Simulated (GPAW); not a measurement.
# Near-edge structure at the Se K edge of Se on a S site in Ta2CS2, part 2 of 2

Aim: near-edge spectra at the defect, next to it and farther off in Se on a S site in Ta2CS2.

GPAW 26.7.0; X-ray absorption from dipole matrix elements to empty bands, plane-wave PAW PBE.

So far. Step 7 (Spectrum with XCH, S atom 10): Main maxima below 24 eV (height): 0.7 eV (0.94), 2.5 eV (1.93), 5.1 eV (1.17), 11.0 eV (1.48) and 20.3 eV (0.96). A K edge sees empty p states; the first features are S p mixed into the empty d states of the Ta neighbours, and the broad ones above probably into the cations' higher empty bands. Step 7 (Spectrum with XCH, S atom 10): The total-energy difference is 2482.31 eV.

## (8) Spectrum with XCH, S atom 16

The absorber has 3 Ta at 2.49 Å (pyramidal; 4.9 Å from the defect atom).

xas.py reads:

```python
import numpy as np
from ase import Atoms
from ase.parallel import parprint, paropen
from gpaw import GPAW, PW, FermiDirac, Mixer, MixerDif, setup_paths
from gpaw.test import gen
setup_paths.insert(0, '.')
gen('S', name='fch1s', xcname='PBE', corehole=(1, 0, 1), write_xml=True)
from gpaw.mpi import world
world.barrier()

atoms = Atoms('Ta8SeS7C4',
    cell=[[3.28676452, -5.69284314, 0],
     [-6.57352904, 0, 0],
     [0, 0, -8.82369465]],
    scaled_positions=[[0.6659381, 0.8344337, 0.8673169],
     [0.6657743, 0.3311255, 0.8673338],
     [0.1692334, 0.8344374, 0.8673796],
     [0.1668919, 0.333337, 0.8672809],
     [0.8335539, 0.6666915, 0.1343158],
     [0.8346034, 0.1672219, 0.1352992],
     [0.3330513, 0.6656242, 0.1352983],
     [0.3329787, 0.1672294, 0.1353035],
     [0.8338798, 0.6666844, 0.6635564],
     [0.8336506, 0.1667121, 0.6827251],
     [0.3337347, 0.6665966, 0.6827219],
     [0.3335432, 0.166711, 0.68274],
     [0.6669298, 0.8333005, 0.3188828],
     [0.6668584, 0.3334944, 0.31887],
     [0.166724, 0.8332828, 0.3188577],
     [0.166786, 0.3333428, 0.3195881],
     [0.0001056, 0.9997602, 0.0004182],
     [0.0001118, 0.5001513, 0.0004269],
     [0.5002284, 0.9999692, 0.0014289],
     [0.5004951, 0.5001317, 0.0004101]],
    pbc=True)
atoms.calc = calc = GPAW(legacy_gpaw=True, mode=PW(400, force_complex_dtype=True), xc='PBE', setups={15: 'fch1s'},
    kpts={'size': (3, 3, 2), 'gamma': True}, occupations=FermiDirac(0.1),
    charge=-1, mixer=Mixer(0.1, 5, 50), maxiter=150,
    convergence={'density': 0.0001, 'eigenstates': 1e-6}, txt='scf.txt')
energy = atoms.get_potential_energy() + calc.get_reference_energy()
ef = calc.get_fermi_level()
out = dict(energy=energy, fermi=ef, forces=atoms.get_forces().tolist())
parprint(f'all-electron energy {energy:.4f} eV, Fermi level {ef:.4f} eV')
ev = np.array([[calc.get_eigenvalues(k, s) for k in range(len(calc.get_ibz_k_points()))] for s in range(calc.get_number_of_spins())])
out['homo'], out['lumo'], out['counts'] = ev[ev < ef].max(), ev[ev > ef].min(), sorted(set((ev < ef).sum((0, 2)).tolist()))
out['filled'] = (ev[:, 0] < ef).sum(1).tolist()

from ase.units import Ha
from gpaw.xas import dipole_matrix_elements
nb = int(calc.get_number_of_electrons() / 2) + 195
top, nb = nb, nb + 8 + nb // 12
nscf = calc.fixed_density(kpts={'size': (3, 3, 2), 'gamma': True}, nbands=nb,
    convergence={'bands': top, 'eigenstates': 5e-3}, maxiter=60, txt='nscf.txt')
cell = atoms.cell.array
ops = [cell.T @ U.T @ np.linalg.inv(cell.T) for U in nscf.wfs.kd.symmetry.op_scc]
E = np.arange(-6, 28, 0.1)
fwhm = np.interp(E, [4, 25], [0.9, 3.5])
Y, X, zero, highest = 0, 0, 1e9, 1e9
for spin in range(nscf.get_number_of_spins()):
    wfs = nscf.wfs
    mine = wfs.bd.get_slice()  # this rank's bands
    A = dipole_matrix_elements(wfs.setups[15])
    eps = np.zeros((wfs.kd.nibzkpts, nb))
    d = np.zeros((3, A.shape[1], wfs.kd.nibzkpts, nb), complex)
    for kpt in wfs.kpt_u:
        if kpt.s == spin and 15 in kpt.P_ani:
            eps[kpt.k, mine] = kpt.eps_n * Ha
            d[:, :, kpt.k, mine] = (kpt.weight * wfs.nspins / 2) ** 0.5 * np.inner(A, kpt.P_ani[15])
    world.sum(eps)
    world.sum(d)
    T = np.einsum('amkn,bmkn->abkn', d, d.conj()).real
    T = sum(np.einsum('ai,ijkn,bj->abkn', R, T, R) for R in ops) / len(ops)
    empty = eps > ef
    zero, highest = min(zero, eps[empty].min()), min(highest, eps[:, top - 1].min())
    lines = [(eps, T, empty)] if spin == 0 else lines + [(eps, T, empty)]
for eps, T, empty in lines:
    f = np.einsum('aakn->akn', T).reshape(3, -1)
    x = eps.ravel() - zero
    w = np.interp(x, E, fwhm) / 2.35482
    g = np.exp(-0.5 * ((E[:, None] - x) / w) ** 2) / (w * (2 * np.pi) ** 0.5)
    Y = Y + (f * empty.ravel()) @ g.T
    X = X + (f * ~empty.ravel()) @ g.T
out.update(E=E.round(2).tolist(), xas=Y.tolist(), xes=X.tolist(), zero=zero, valid=highest - zero, nk=len(eps), nb=nb)
for i in range(0, len(E), 10):
    parprint(f'{E[i]:7.2f}', *(f'{v:10.3e}' for v in Y[:, i]))
import json
with paropen('out.json', 'w') as f:
    json.dump(out, f)
```

Command:

```sh
$ OMP_NUM_THREADS=1 mpirun -n 4 gpaw python xas.py
```

The job ended after 6.2 min (4 MPI ranks of AMD EPYC (Zen 3), shared host; peak memory 0.47 GiB; 24 min of CPU time).

The S K spectrum, S atom 16, excited-electron core hole (neutral cell) (energy from the lowest empty level; intensity scaled to a mean of 1 over the first 20 eV):

| E (eV) | isotropic | ε ∥ x | ε ∥ z |
| --- | --- | --- | --- |
| -2.0 | 0.00 | 0.00 | 0.00 |
| -1.0 | 0.00 | 0.00 | 0.00 |
| 0.0 | 0.37 | 0.46 | 0.18 |
| 1.0 | 0.81 | 0.79 | 0.87 |
| 2.0 | 1.60 | 1.94 | 0.92 |
| 3.0 | 1.40 | 1.57 | 1.08 |
| 4.0 | 0.55 | 0.46 | 0.74 |
| 5.0 | 1.14 | 0.62 | 2.17 |
| 6.0 | 1.04 | 0.74 | 1.64 |
| 7.0 | 1.03 | 0.96 | 1.17 |
| 8.0 | 1.15 | 1.02 | 1.41 |
| 9.0 | 1.23 | 1.19 | 1.31 |
| 10.0 | 1.30 | 1.37 | 1.17 |
| 11.0 | 1.51 | 1.70 | 1.11 |
| 12.0 | 1.22 | 1.36 | 0.92 |
| 13.0 | 0.87 | 0.92 | 0.78 |
| 14.0 | 0.67 | 0.64 | 0.73 |
| 15.0 | 0.62 | 0.60 | 0.67 |
| 16.0 | 0.70 | 0.71 | 0.66 |
| 17.0 | 0.77 | 0.80 | 0.71 |
| 18.0 | 0.79 | 0.84 | 0.70 |
| 19.0 | 0.87 | 0.95 | 0.71 |
| 20.0 | 0.96 | 1.05 | 0.78 |
| 21.0 | 0.97 | 1.03 | 0.85 |
| 22.0 | 0.96 | 0.98 | 0.91 |
| 23.0 | 0.97 | 0.97 | 0.95 |
| 24.0 | 0.97 | 0.98 | 0.95 |
| 25.0 | 0.95 | 0.95 | 0.94 |
| 26.0 | 0.94 | 0.90 | 1.02 |
| 27.0 | 0.96 | 0.86 | 1.15 |

Main maxima below 24 eV (height): 0.7 eV (0.92), 2.5 eV (1.98), 5.1 eV (1.15), 11.0 eV (1.51) and 20.6 eV (0.98). 

The total-energy difference is 2482.32 eV. With the free-atom term of -16.94 eV for this edge, the photon energy is 2465.38 eV.

## (9) Site by site

| atom | surroundings | onset shift (eV) | energy of the highest intensity below 24 eV |
| --- | --- | --- | --- |
| 10 | 3 Ta at 2.50 Å (pyramidal; 3.3 Å from the defect atom) | +0.00 | 2.5 |
| 16 | 3 Ta at 2.49 Å (pyramidal; 4.9 Å from the defect atom) | +0.01 | 2.5 |

On one energy scale, from the first site's zero:

| E (eV) | atom 10 | atom 16 |
| --- | --- | --- |
| -2.0 | 0.00 | 0.00 |
| -1.0 | 0.00 | 0.00 |
| 0.0 | 0.38 | 0.36 |
| 1.0 | 0.82 | 0.82 |
| 2.0 | 1.52 | 1.58 |
| 3.0 | 1.44 | 1.42 |
| 4.0 | 0.57 | 0.55 |
| 5.0 | 1.17 | 1.13 |
| 6.0 | 1.01 | 1.04 |
| 7.0 | 1.00 | 1.03 |
| 8.0 | 1.13 | 1.15 |
| 9.0 | 1.24 | 1.23 |
| 10.0 | 1.29 | 1.30 |
| 11.0 | 1.48 | 1.51 |
| 12.0 | 1.26 | 1.22 |
| 13.0 | 0.97 | 0.87 |
| 14.0 | 0.73 | 0.67 |
| 15.0 | 0.62 | 0.62 |
| 16.0 | 0.64 | 0.69 |
| 17.0 | 0.72 | 0.77 |
| 18.0 | 0.80 | 0.79 |
| 19.0 | 0.88 | 0.87 |
| 20.0 | 0.95 | 0.96 |
| 21.0 | 0.94 | 0.97 |
| 22.0 | 0.91 | 0.96 |
| 23.0 | 0.92 | 0.97 |
| 24.0 | 0.92 | 0.97 |
| 25.0 | 0.92 | 0.95 |
| 26.0 | 0.93 | 0.94 |
| 27.0 | 0.97 | 0.96 |

## (10) Results

| Item | Value |
| --- | --- |
| absorber and edge | Se K, atom 9 of the ground-state input (counted from 1) |
| surroundings | 3 Ta at 2.62 Å (pyramidal; the defect atom itself) |
| highest intensity below 24 eV | 11.2 eV above the zero, height 1.41 |

The Se K edge of atom 9, with 3 Ta at 2.62 Å (pyramidal; the defect atom itself), has its highest intensity of the first 24 eV at 11.2 eV above the zero, 1.4 times the mean level of the first 20 eV (Gaussian full width 2.33 eV up to 4 eV, rising linearly to 3.5 eV at 25 eV). The S K spectra of the 2 sites differ in shape by up to 4 % r.m.s. after the best shift, and their zeros spread over 0.01 eV. At the Se K edge of atom 9 polarisation matters most near 5.2 eV, where the curves differ by 1.1 on this scale. The script folds with a Gaussian, whereas the core hole's own line is a Lorentzian, so the onset is too steep and the first peak too high. The cell shows no gap over 0.35 eV; the host's own band filling, the defect's levels or the functional may be the cause. In so small a cell the defects form an ordered array, and no site is far from one. The mesh is coarse (0.37 Å⁻¹ between points), so small maxima may be mesh ripples. Lifetime broadening is put in by hand, and intensities beyond about 20 eV depend on it and on the partial waves.

[Logs are printed without paths, hosts, clocks, repeated set-up lines and the standing remarks that a program may print on its own settings, such as how far it seeks lower states.]

[Hosts, paths, dates, database ids (printed as entryN), source tags and the programs' standing remarks are cut or masked in the printed files.]

[Lists of maxima count a maximum above −3 eV only where it reaches 4 % of the highest in the window and stands out from its surroundings by 2 % of it (1.5 % where it reaches 55 %); shoulders and weaker maxima are passed over, and of the rest the first, up to two pre-edge ones and the few strongest are named.]
